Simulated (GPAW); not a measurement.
TlF (Fmmm), F K edge of atom 2, with 2 Tl at 2.59 Å, 2 Tl at 2.75 Å and 2 Tl at 3.04 Å (distorted octahedral, site symmetry mmm). Method: GPAW, revPBE, full core hole (charged cell), 12-atom cell with 6.6 Å between holes, 4×4×4 k points, dipole transitions, Gaussian full width 0.9 eV up to 4 eV, rising linearly to 3.5 eV at 25 eV, without spin-orbit coupling.

```
Tl F
1.0
     0.00000    2.74750    3.04000
     2.59000    0.00000    3.04000
     2.59000    2.74750    0.00000
Tl F
1 1
Direct
  0.00000 0.00000 0.00000
  0.50000 0.50000 0.50000
```

Energy from the lowest empty level; a common scale on which the isotropic spectrum has a mean of 1 over the first 20 eV.

```csv
E (eV),curve 1,curve 2,curve 3
-2.0,0.00,0.00,0.00
-1.4,0.00,0.00,0.00
-0.8,0.00,0.00,0.00
-0.2,0.01,0.01,0.01
0.4,0.12,0.12,0.25
1.0,0.56,0.45,1.53
1.6,1.43,0.77,1.76
2.2,1.70,1.20,0.91
2.8,1.42,1.70,0.86
3.4,1.30,1.72,0.72
4.0,1.27,1.58,0.82
4.6,1.17,1.60,0.56
5.2,0.70,1.36,0.30
5.8,0.48,0.84,0.13
6.4,0.29,0.50,0.05
7.0,0.15,0.32,0.02
7.6,0.08,0.23,0.03
8.2,0.06,0.15,0.10
8.8,0.09,0.12,0.34
9.4,0.14,0.15,0.74
10.0,0.21,0.19,1.15
10.6,0.34,0.23,1.54
11.2,0.60,0.31,1.98
11.8,1.00,0.45,2.26
12.4,1.44,0.64,2.24
13.0,1.80,0.85,2.06
13.6,2.06,1.13,1.87
14.2,2.21,1.49,1.71
14.8,2.24,1.92,1.62
15.4,2.07,2.24,1.57
16.0,1.71,2.27,1.47
16.6,1.35,1.96,1.27
17.2,1.12,1.51,1.02
17.8,1.06,1.14,0.80
18.4,1.08,0.95,0.64
19.0,1.12,0.96,0.58
19.6,1.18,1.11,0.61
20.2,1.26,1.32,0.71
20.8,1.35,1.50,0.83
21.4,1.40,1.60,0.92
22.0,1.38,1.59,0.95
22.6,1.30,1.50,0.91
23.2,1.17,1.37,0.83
23.8,1.05,1.25,0.76
24.4,0.95,1.18,0.71
25.0,0.89,1.15,0.72
25.6,0.85,1.15,0.79
26.2,0.83,1.16,0.92
26.8,0.83,1.15,1.09
27.4,0.83,1.12,1.26
28.0,0.84,1.07,1.41
28.6,0.84,1.00,1.50
29.2,0.84,0.95,1.54
29.8,0.84,0.91,1.56
30.4,0.87,0.90,1.59
31.0,0.93,0.93,1.61
31.6,1.03,0.96,1.63
```

The database entry behind the starting cell is an old determination (1935), so it need not match the best structure at ambient conditions.

**Question.** The curves are for the electric vector along different Cartesian axes of the cell as given, averaged over the symmetry-equivalent atoms. Which is which?

Curve 1: along y, main maxima 2.0 eV (1.76), 14.6 eV (2.25) and 21.6 eV (1.40). Curve 2: along x, main maxima 3.1 eV (1.80), 4.3 eV (1.61) and 15.7 eV (2.30). Curve 3: along z, main maxima 1.3 eV (2.02), 12.0 eV (2.28) and 22.0 eV (0.95). A K edge sees empty p states on the absorber. Each direction probes the empty orbitals that point along it. The mesh is coarse (0.29 Å⁻¹ between points), so small maxima may be mesh ripples. Lifetime broadening is put in by hand, and intensities beyond about 20 eV depend on it and on the partial waves.

What the underlying runs cost (GPAW, revPBE, TlF, cutoff 500 eV), all on 4 MPI ranks of Arm Neoverse V2, shared host:

| run | atoms | k-mesh | spectrum's k-mesh | empty bands | core hole | wall time |
| --- | --- | --- | --- | --- | --- | --- |
| SCF | 2 | 8×8×8 | – | – | – | 10 s |
| core-level spectrum | 12 | 4×3×3 | 4×4×4 | 157 | FCH | 7.4 min |

[Banner, clock and machine lines of the logs are left out without a mark of their own.]

[Logs are printed without paths, hosts, clocks, repeated set-up lines and the standing remarks that a program may print on its own settings, such as how far it seeks lower states.]

[Hosts, paths, dates, database ids (printed as entryN), source tags and the programs' standing remarks are cut or masked in the printed files.]

[Lists of maxima count a maximum above −3 eV only where it reaches 4 % of the highest in the window and stands out from its surroundings by 2 % of it (1.5 % where it reaches 55 %); shoulders and weaker maxima are passed over, and of the rest the first, up to two pre-edge ones and the few strongest are named.]
